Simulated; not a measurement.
# Bands by layer and vacuum level of monolayer HfS3, part 2 of 3

Wanted: the bands by layer, the work function or ionisation potential, and valence spectra of monolayer HfS3. Spin–orbit coupling is left out of the bands unless a step names it.

DFT, LDA, plane-wave PAW, default files, scalar-relativistic.

So far, gap on the k-mesh (eV): step 2 (the crystal that the slab is cut from) 0.935.

**4. Bands by layer**

The main run: bands along the zone's path, the projected DOS and the planar potential.

The input, input.yaml:

```yaml
crystal:
  lattice:
    - [5.134011512, 0.0, 0.0]
    - [0.0, 3.59888445, 0.0]
    - [0.0, 0.0, 20.8527257907]
  atoms:
    - { symbol: S, position: [0.3358467729, 0.25, 0.6348446722] }
    - { symbol: S, position: [0.9292386045, 0.25, 0.6348349436] }
    - { symbol: Hf, position: [0.1325628549, 0.75, 0.5631086752] }
    - { symbol: S, position: [0.6325569951, 0.75, 0.5236992391] }
    - { symbol: S, position: [0.1325619689, 0.25, 0.4763007609] }
    - { symbol: Hf, position: [0.6325561091, 0.25, 0.4368913248] }
    - { symbol: S, position: [0.8358803595, 0.75, 0.3651650564] }
    - { symbol: S, position: [0.4292721911, 0.75, 0.3651553278] }
kpoints:
  mp_grid: { grid: [6, 8, 1] }
scf:
  occupations: { method: fermi_dirac, width: 0.02 }
  n_extra_bands: 11
hamiltonian:
  xc: lda
  pseudopotentials: { kind: paw }
output:
  forces: true
  write_potential: true
  volumetric_format: []
  efg: { contact_densities: true }
  dos:
    projected: true
    de: 0.05
    e_range: [-30, 12]
    method: { smearing: { sigma: 0.12, scheme: gaussian } }
  eigenstates:
    kpoints:
      - [0.5, 0.0, 0.0]
      - [0.45, 0.0, 0.0]
      - [0.4, 0.0, 0.0]
      - [0.35, 0.0, 0.0]
      - [0.3, 0.0, 0.0]
      - [0.25, 0.0, 0.0]
      # [... 40 more points ...]
      - [0.5, 0.07142857, 0.0]
      - [0.5, 0.03571429, 0.0]
    e_range: [-8.0, 6.0]
    unfold:
      supercell_matrix: [[1, 0, 0], [0, 1, 0], [0, 0, 1]]
      layers:
        axis: 3
        edges: [0.173334, 0.432773, 0.567227, 0.567618, 0.826665]
```

Run with:

```sh
> dft run input.yaml --threads 4 --pin off --max-ram 12288MiB --backend cpu --events-out ev --progress --plain --runs-dir out
```

Numbers of over 12 decimals in the logs are rounded to 6 here.

What it wrote:

```text
[...]
Crystal: 8 atoms, lattice volume = 385.290 Å³
Basis set: ecut = 420 eV, 7517 PW (Γ)
Bands: 55, of which v1, the nominal top of the filled ones, is band 44 counted from 1 (43 counted from 0)
Symmetry: 4 space group operations
[...]
k-points: 20 of 48
[...]
SCF iter   1: F=—  HF=-36180.756752 eV  |F-HF|=—  |Δ(HF+E_count)|=         —  Δρ=5.11e-3  dr2=2.46e-1  ethr=1.77e-3  ⟨swp⟩=8.6  Hψ=5263  notcnv=0  defer=1
[...]
SCF iter   8: F=-36180.717379 eV  HF=-36180.717379 eV  |F-HF|=2.53e-9  |Δ(HF+E_count)|=   4.73e-8  Δρ=2.52e-6  dr2=2.64e-8  ethr=1.14e-10  ⟨swp⟩=18.4  Hψ=9862  notcnv=0
SCF 1 converged in 8 iterations: F = -36180.717379 eV  dr2 = 2.64e-8
[...]
SCF converged after 8 iterations
Free energy (F): -36180.717379 eV
[...]
Internal energy: -36180.717379 eV  (E = F + TS)
E sigma→0 (E₀):  -36180.717379 eV
Fermi energy:    0.765498 eV
[...]
--- Forces (eV/Å), atoms counted from 1 ---
  atom   1  S     -0.00224853     0.00000000     0.11265598
  atom   2  S      0.00236882    -0.00000000     0.11285856
  atom   3  Hf    -0.00016492    -0.00000000     0.06789354
  atom   4  S      0.00003948    -0.00000000     0.02523488
  atom   5  S     -0.00003948    -0.00000000    -0.02523488
  atom   6  Hf     0.00016492    -0.00000000    -0.06789354
  atom   7  S     -0.00236882     0.00000000    -0.11285856
  atom   8  S      0.00224853    -0.00000000    -0.11265598
  max |Σ_I F_I| component: 4.34e-19 eV/Å
[...]
atom   1  S  V_zz =   +23.002202   η = 0.1673   by run symmetry: allowed
            electrostatic potential = -1625.970560 V   contact ρ = 19608.758541 e/Å³
  atom   2  S  V_zz =   +23.001744   η = 0.1673   by run symmetry: allowed
            electrostatic potential = -1625.970558 V   contact ρ = 19608.758142 e/Å³
  atom   3  Hf V_zz =    -4.354346   η = 0.1880   by run symmetry: allowed
            electrostatic potential = -14164.721227 V   contact ρ = 7500150.729432 e/Å³
  atom   4  S  V_zz =    +2.387174   η = 0.3697   by run symmetry: allowed
            electrostatic potential = -1626.932212 V   contact ρ = 19601.921254 e/Å³
  atom   5  S  V_zz =    +2.387174   η = 0.3697   by run symmetry: allowed
            electrostatic potential = -1626.932212 V   contact ρ = 19601.921254 e/Å³
  atom   6  Hf V_zz =    -4.354346   η = 0.1880   by run symmetry: allowed
            electrostatic potential = -14164.721227 V   contact ρ = 7500150.729432 e/Å³
  atom   7  S  V_zz =   +23.001744   η = 0.1673   by run symmetry: allowed
            electrostatic potential = -1625.970558 V   contact ρ = 19608.758142 e/Å³
  atom   8  S  V_zz =   +23.002202   η = 0.1673   by run symmetry: allowed
            electrostatic potential = -1625.970560 V   contact ρ = 19608.758541 e/Å³
--- Band table (eV; the first three rows and the last of 20) ---
  k-point 0: bands = [... 40 lower, -0.2276, -0.1022, 0.0401, 0.2455, 1.2845, 2.0978, 3.8818, 4.0724, ... 7 higher]
  k-point 1: bands = [... 40 lower, -0.5260, -0.5217, -0.1283, 0.0696, 1.8477, 2.6462, 3.9303, 4.2067, ... 7 higher]
  k-point 2: bands = [... 40 lower, -0.8911, -0.6783, -0.5150, -0.3111, 2.8257, 3.3031, 4.2600, 4.3473, ... 7 higher]
  k-point 19: bands = [... 40 lower, -1.2091, -1.2091, -0.7977, -0.7977, 1.8301, 1.8301, 3.8041, 3.8041, ... 7 higher]
```

Run time: 13 s. Hardware: 4 threads of Intel Xeon Gold 6455B (Sapphire Rapids), shared host; peak memory 1.2 GiB; 47 s of CPU time.

Numbers from this step:

* free energy: -36180.7174 eV
* Fermi energy: 0.7655 eV
* gap on the k-mesh: 1.039 eV
* share of occupied states in no projected shell: 0.0059 of the occupied states in the window
* ionisation potential, upper face: 6.137 eV
* upper vacuum level less the lowest empty level (Kohn–Sham affinity): 5.098 eV
* ionisation potential, lower face: 6.137 eV

A(k,E), total over k along the path and E. Zero: valence-band maximum.

Ten even steps from '_' (0.08 eV⁻¹) to '@' (5.28 eV⁻¹), each cell a mean:
```
======++**%%@@%%@@@@@@%%##******==::::--==++++==++==----====
....::++########%%%%##****##%%@@@@##++++******++========::..
::----====--::::::::::--====----++##**++++==++++**++====--::
--------..______..::--::..________::==....__....::====::::--
::--==::........::::..______________..--..________..::==--::
####==--::::::..::..__________________::======--------==++**
--::..::::::::::..______________________........::::::::----
................__________________________________________..
--------==++++==::..________________________________....::::
########%%%%@@@@##**++----::::::................::--++**####
::::::==****++**@@%%##++==----====++**++++++**##%%##**==--::
==++**++--::....::==**##%%++====++++++++****++++============
@@%%**========--::::::==++######**++++++++++++++==++####%%@@
++==::::::::::::--====--==++****++==----==++====++++--==++++
======--::::::::::::::----==****####%%@@@@@@@@@@##****======
**++++++++====++++==========------==**##%%%%%%%%%%%%%%####**
--==++====------==++####++==----==++**==--------======------
==----==--::----------======----====::..........--==========
..::::--========------==++**####**====------====::..__......
______..::----------::::::..............::::..______________
____________________________________________________________
____________________________________________________________
```
Columns: k along the path (Å⁻¹) from 0 to 2.97; rows upwards: E (eV) from -7.18 to 4.62.

A(k,E), top over k along the path and E. Zero: valence-band maximum.

Ten even steps from '0' (0.03 eV⁻¹) to '9' (2.18 eV⁻¹), each cell a mean:
```
333346666765554431122222222223
011355455554445565333333222211
122332111112322235432223322221
222310000121000001410000122112
124100011110000000131000001321
563211111000000000024444433455
321111110000000000001111222233
000001100000000000000000000000
222333322100000000000000000112
666667776543222111110011134566
222344456654333334444445654322
233311111235532222233333222322
643221111112355554322222345556
321111111111233333334544442343
343222221111222345799999755333
544444445432222223566666666655
234332222455432234532222344322
222321112234443344100001233333
111244333334567864322222100001
000013333322211110111110000000
000000000000000000000000000000
000000000000000000000000000000
```
Columns: k along the path (Å⁻¹) from 0 to 2.97; rows upwards: E (eV) from -7.18 to 4.62.

A(k,E), middle over k along the path and E. Zero: valence-band maximum.

Values in eV⁻¹, 12 rows by 16 columns, each cell a mean:
```
0.87 1.00 1.53 1.85 2.01 2.08 1.66 1.58 1.44 1.03 1.25 1.58 1.43 1.17 0.98 0.87
0.80 0.76 0.67 0.56 0.55 0.71 0.93 0.76 0.84 1.15 1.16 1.14 1.23 1.40 1.00 0.84
0.73 0.65 0.44 0.43 0.57 0.48 0.15 0.10 0.10 0.17 0.22 0.15 0.17 0.30 0.81 0.78
0.54 0.55 0.57 0.57 0.39 0.11 0.07 0.06 0.06 0.07 0.10 0.15 0.16 0.19 0.27 0.47
0.48 0.58 0.83 1.05 0.54 0.20 0.13 0.11 0.11 0.11 0.11 0.11 0.12 0.15 0.23 0.40
0.75 0.90 1.43 1.41 1.76 1.35 0.77 0.60 0.62 0.81 0.80 0.74 0.94 1.15 1.04 0.81
1.67 1.71 1.11 0.93 0.68 1.21 1.65 1.47 1.49 1.57 1.69 1.75 1.48 1.17 1.39 1.59
1.00 0.70 0.58 0.62 1.03 1.19 1.25 1.67 1.70 1.11 0.77 0.72 0.75 0.78 0.87 1.02
0.90 0.92 0.75 0.56 0.54 0.78 1.23 1.23 1.08 1.10 1.21 1.24 1.26 1.33 1.18 0.96
0.71 0.54 0.65 0.87 0.89 0.78 0.52 0.44 0.52 0.66 0.40 0.31 0.59 0.93 0.84 0.76
0.19 0.39 0.46 0.43 0.37 0.30 0.27 0.30 0.29 0.41 0.67 0.75 0.50 0.15 0.12 0.14
0.04 0.05 0.06 0.06 0.06 0.05 0.05 0.04 0.04 0.05 0.07 0.07 0.06 0.04 0.04 0.04
```
Columns: k along the path (Å⁻¹) from 0 to 2.97; rows upwards: E (eV) from -7.18 to 4.62.

Peaks of A(k,E) at the labelled points: for each region the eleven nearest the zero at most, each over 6 % of that point's highest, and the highest may be left out; weight and spread sum the levels within three half widths or 0.3 eV, so near peaks share levels. Peaks of the spectral function, the first 40 of 113 rows:

```csv
point,weight on,E (eV),A (1/eV),weight near the peak,rms spread of levels (eV)
X,total,-4.92,3.433,2,0
X,total,-3.9,3.907,4,0.249
X,total,-3.42,3.964,4,0.249
X,total,-2.36,4.724,6,0.241
X,total,-2.06,5.507,6,0.241
X,total,-0.58,4.266,4,0.178
X,total,-0.28,4.231,4,0.178
X,total,1.46,4.115,4,0.187
X,total,1.78,4.126,4,0.187
X,total,3.02,3.462,2,0
X,total,4.4,3.605,2,0
X,top,-4.92,1.004,0.579,0
X,top,-3.9,1.299,1.423,0.248
X,top,-3.42,1.462,1.423,0.248
X,top,-2.36,1.322,1.62,0.233
X,top,-2.06,1.572,1.62,0.233
X,top,-0.6,1.593,1.458,0.177
X,top,-0.28,1.471,1.458,0.177
X,top,1.44,1.638,1.413,0.182
X,top,1.76,1.26,1.413,0.182
X,top,3.02,0.936,0.535,0
X,top,4.4,0.959,0.535,0
X,middle,-4.92,1.415,0.836,0
X,middle,-3.92,1.305,1.149,0.244
X,middle,-3.44,1.041,1.149,0.244
X,middle,-2.38,2.078,2.751,0.249
X,middle,-1.86,2.43,2.751,0.249
X,middle,-0.58,1.08,1.08,0.175
X,middle,-0.28,1.286,1.08,0.175
X,middle,1.8,1.615,1.166,0.156
X,middle,3.02,1.583,0.926,0
X,middle,4.4,1.669,0.92,0
Γ,total,-5.24,2.394,2,0.183
Γ,total,-4.62,2.169,2,0.295
Γ,total,-4,2.357,3,0.24
Γ,total,-3.52,3.632,3,0.24
Γ,total,-2.18,3.031,2,0.083
Γ,total,-0.42,5.312,6,0.261
Γ,total,1.04,1.977,1,0
Γ,total,1.84,1.884,1,0
```

The DOS has structure finer than the step of the table below, so its rows give means over 1 eV, whole bins alone (the curve runs from -16.9 to 4.44 eV). Peaks (eV: height): total -11.6: 110; Hf 4f -11.6: 108; S 3p -4.1: 9.02, -3.7: 6.78, -2.1: 5.89, -1.0: 7.56; S 3s -14.6: 5.41, -11.9: 3.98, -10.6: 4.19, -10.1: 3.94; Hf 5d -0.9: 1.67, 2.2: 1.73, 3.8: 5.34, 4.1: 4.32.

* holds the states left over by the projection beside any projected weight of its own. Table of DOS by E, zero at the valence-band maximum; means over each step; values in states/eV/cell:

```csv
E (eV),total,Hf 4f,S 3p,S 3s,Hf 5d,Hf 6s,Hf 6p*
-16,0,0,0,0,0,0,0
-15,3.05,0.0104,0.351,2.22,0.146,0.282,0.0284
-14,0.947,0.00253,0.124,0.704,0.0806,0.0199,0.0114
-13,0.419,0.0153,0.0171,0.303,0.0178,0.0602,0.00446
-12,20.3,17.3,0.110,2.32,0.325,0.157,0.0284
-11,12.6,10.5,0.184,1.66,0.253,0.0137,0.0109
-10,2.67,0.0887,0.207,2.14,0.223,7.1e-4,0.00800
-9,2.1e-4,0,0,1.7e-4,1.9e-5,0,0
-8,0,0,0,0,0,0,0
-7,0,0,0,0,0,0,0
-6,0.865,7.6e-4,0.664,0.0355,0.0848,0.0703,0.0100
-5,4.30,0.00372,3.22,0.296,0.378,0.336,0.0645
-4,7.50,0.00360,5.73,0.370,1.14,0.0931,0.166
-3,4.84,0.00295,3.69,0.169,0.857,0.0265,0.0914
-2,5.60,0.00652,4.48,0.0707,0.923,0.0290,0.0912
-1,7.06,0.00769,5.66,0.0822,1.14,0.0572,0.105
0,1.83,0.00239,1.54,0.0176,0.238,0.00982,0.0221
1,0.492,0,0.265,0.0244,0.156,0.0193,0.0277
2,2.92,3.8e-4,1.53,0.104,1.07,0.0420,0.179
3,3.55,8.5e-4,0.783,0.166,2.23,0.0934,0.273
```

Sums over each group's atoms; a table of it gives point samples, which can step over narrow peaks. DOS of the group against E, zero at the valence-band maximum; 7 of 14 lines; values in states/eV:

```csv
E (eV),layer 2: Hf 4f,inner group: Hf 4f,layer 1: S 3p,other layers: S 3p,layer 3: S 3p,inner group: S 3p,layer 2: Hf 5d
-16,0,0,0,0,0,0,0
-15,0.00362,0.00362,0.0996,0.0996,0.00336,0.00336,0.0232
-14,0,0,5.8e-5,5.8e-5,0,0,3.7e-5
-13,9.6e-5,9.6e-5,9.1e-5,9.1e-5,2.8e-5,2.8e-5,7.8e-5
-12,0.628,0.628,0.0302,0.0302,0.0207,0.0207,0.218
-11,0.0339,0.0339,0.00352,0.00352,5.5e-4,5.5e-4,0.00993
-10,0.0512,0.0512,0.120,0.120,0.00958,0.00958,0.161
-9,0,0,0,0,0,0,0
-8,0,0,0,0,0,0,0
-7,0,0,0,0,0,0,0
-6,0,0,0.0341,0.0341,0.00600,0.00600,0.00528
-5,0.00204,0.00204,1.19,1.19,0.322,0.322,0.157
-4,0.00187,0.00187,2.80,2.80,1.02,1.02,0.633
-3,0.00127,0.00127,1.42,1.42,0.718,0.718,0.474
-2,0.00357,0.00357,1.36,1.36,1.31,1.31,0.528
-1,0.00497,0.00497,2.28,2.28,1.37,1.37,0.669
0,6.5e-4,6.5e-4,0.157,0.157,0.168,0.168,0.0472
1,0,0,0.0135,0.0135,0.00105,0.00105,0.0725
2,1.3e-4,1.3e-4,0.369,0.369,0.0339,0.0339,0.431
3,5.7e-4,5.7e-4,0.268,0.268,0.141,0.141,1.37
4,6.0e-4,6.0e-4,1.07,1.07,0.187,0.187,1.95
```

This run's widths, added to any smearing of the DOS itself: Gaussian 0.6 eV, Lorentzian 0.2 eV plus 0.05 an eV of depth. Table of intensity by binding energy, zero at the valence-band maximum; values in % of the maximum within 13 eV:

```csv
binding energy (eV),21.2 eV,100 eV,1486.7 eV,2984.3 eV,9251.7 eV
-1,2.89,0.486,0.194,0.244,0.465
0,28.4,3.70,0.748,1.16,2.83
1,98.3,11.7,2.24,3.73,9.88
2,81.0,9.46,1.93,3.20,8.38
3,74.0,8.85,1.91,3.20,8.75
4,89.7,11.6,2.42,4.04,11.4
5,46.1,7.19,1.65,2.57,7.63
6,14.6,2.78,1.04,1.34,3.01
7,2.81,1.45,1.09,1.19,1.73
8,1.36,1.98,1.73,1.85,2.50
9,0.835,3.89,3.46,3.77,5.56
10,-,12.5,10.5,12.1,21.9
11,-,56.4,55.5,56.2,60.6
12,-,64.6,64.0,64.7,69.4
13,-,11.0,10.4,11.0,14.9
14,-,5.46,4.21,5.19,11.3
15,-,4.68,2.87,4.28,13.2
16,-,1.65,1.27,1.57,3.46
```

Maxima picked by a test of local sharpness, so broad peaks and shoulders can be missing; peaks within 0.45 eV of a curve's cut are left out. Valence peaks, by row:

```csv
photon energy (eV),binding energy (eV),height (% of the maximum within 13 eV),main shell,its share (%)
21.2,3.83,91.79,S 3p,55.55
21.2,0.88,100,S 3p,55.41
100,11.53,100,Hf 4f,96.72
100,3.93,11.74,S 3p,86.04
100,0.88,11.94,S 3p,90.74
1487,11.53,100,Hf 4f,98.47
2984,11.53,100,Hf 4f,96.55
9252,14.63,16.15,S 3s,77.13
9252,11.53,100,Hf 4f,85.11
9252,3.88,11.62,Hf 5d,51.16
9252,0.88,10.05,Hf 5d,65.17
```

From the valence-band maximum. Table of planar mean, electrostatic potential by z:

```csv
z (Å),"planar mean, electrostatic potential (eV)"
0.0,6.14
0.5,6.14
1.0,6.14
1.5,6.14
2.0,6.14
2.5,6.14
3.0,6.14
3.5,6.14
4.0,6.14
4.5,6.13
5.0,6.13
5.5,6.08
6.0,5.84
6.5,4.67
7.0,-0.899
7.5,-6.72
8.0,-6.32
8.5,-3.16
9.0,-4.73
9.5,-6.92
10.0,-4.88
10.5,-4.70
11.0,-5.65
11.5,-6.51
12.0,-4.16
12.5,-3.48
13.0,-7.02
13.5,-5.82
14.0,1.50
14.5,5.23
15.0,5.96
15.5,6.10
16.0,6.13
16.5,6.14
17.0,6.14
17.5,6.14
18.0,6.14
18.5,6.14
19.0,6.14
19.5,6.14
20.0,6.14
20.5,6.14
```

Shapes are the site's partial DOS without matrix elements, which overweights lines from ligand s bands. Intensity against emission energy less the core level's binding energy, zero at the valence-band maximum; read off at these points; values in % of the unpolarised maximum:

```csv
emission energy less the core level's binding energy (eV),S K-beta,"S K-beta, E along x","S K-beta, E along y","S K-beta, E along z","S L2,3",Hf L-beta5
-16.50,0.954,2.01,0.417,0.430,5.90,11.8
-16.00,1.40,3.22,0.475,0.504,10.4,13.4
-15.50,2.37,5.90,0.567,0.633,23.7,15.2
-15.00,4.10,10.8,0.713,0.834,63.7,17.1
-14.50,4.80,12.7,0.811,0.923,82.4,19.0
-14.00,3.32,8.30,0.799,0.870,37.9,20.9
-13.50,2.23,4.93,0.852,0.922,20.8,22.8
-13.00,2.04,3.92,1.04,1.17,26.8,24.9
-12.50,2.39,4.22,1.40,1.55,57.3,27.0
-12.00,2.84,4.94,1.79,1.78,84.7,28.8
-11.50,3.28,5.97,1.94,1.91,75.6,30.3
-11.00,4.00,8.27,1.81,1.93,64.6,31.2
-10.50,5.02,11.2,1.82,2.04,96.7,31.6
-10.00,4.42,9.44,1.86,1.97,83.8,31.7
-9.50,3.22,5.78,1.95,1.93,29.2,31.6
-9.00,2.80,4.09,2.22,2.10,10.8,31.9
-8.50,2.98,3.79,2.67,2.47,5.98,32.9
-8.00,3.55,4.22,3.36,3.06,3.97,34.9
-7.50,4.61,5.36,4.45,4.00,2.95,38.1
-7.00,6.57,7.76,6.34,5.61,2.40,42.6
-6.50,10.8,13.4,10.2,8.87,2.23,48.6
-6.00,22.4,29.5,20.4,17.2,3.24,56.0
-5.50,45.1,58.3,43.3,33.6,8.18,64.4
-5.00,58.6,71.8,57.0,47.1,13.6,73.4
-4.50,71.6,76.5,70.9,67.5,12.8,82.1
-4.00,93.2,85.5,102,92.0,16.8,89.7
-3.86,94.1,84.6,107,91.1,16.7,91.5
-3.76,93.0,82.6,108,88.7,16.4,92.7
-3.50,86.4,73.9,102,83.6,13.1,95.4
-3.00,78.8,60.9,82.8,92.7,8.83,98.9
-2.50,80.0,56.9,90.2,92.8,5.06,100.0
-2.00,86.4,60.9,113,85.7,3.63,98.7
-1.86,87.1,59.5,116,86.2,3.66,97.9
-1.50,88.8,50.8,112,104,3.31,94.8
-1.00,99.4,43.7,106,148,4.42,88.3
-0.86,99.2,40.9,103,153,5.01,86.1
-0.50,80.5,28.7,84.7,128,3.66,79.5
0.00,37.1,14.8,43.2,53.4,0.816,69.1
0.50,14.2,6.67,16.3,19.5,0.411,58.6
1.00,7.62,3.97,8.63,10.3,0.347,48.9
```

(Part 2 of 3 ends here.)

[Logs are printed without paths, hosts, clocks, repeated set-up lines and the standing remarks that a program may print on its own settings, such as how far it seeks lower states.]

[Hosts, paths, dates, database ids (printed as entryN), source tags and the programs' standing remarks are cut or masked in the printed files.]

[Maps of the electrostatic potential energy from the program leave out the sawtooth potential of an applied field or a dipole correction, so their vacuum need not be flat; work functions include it.]
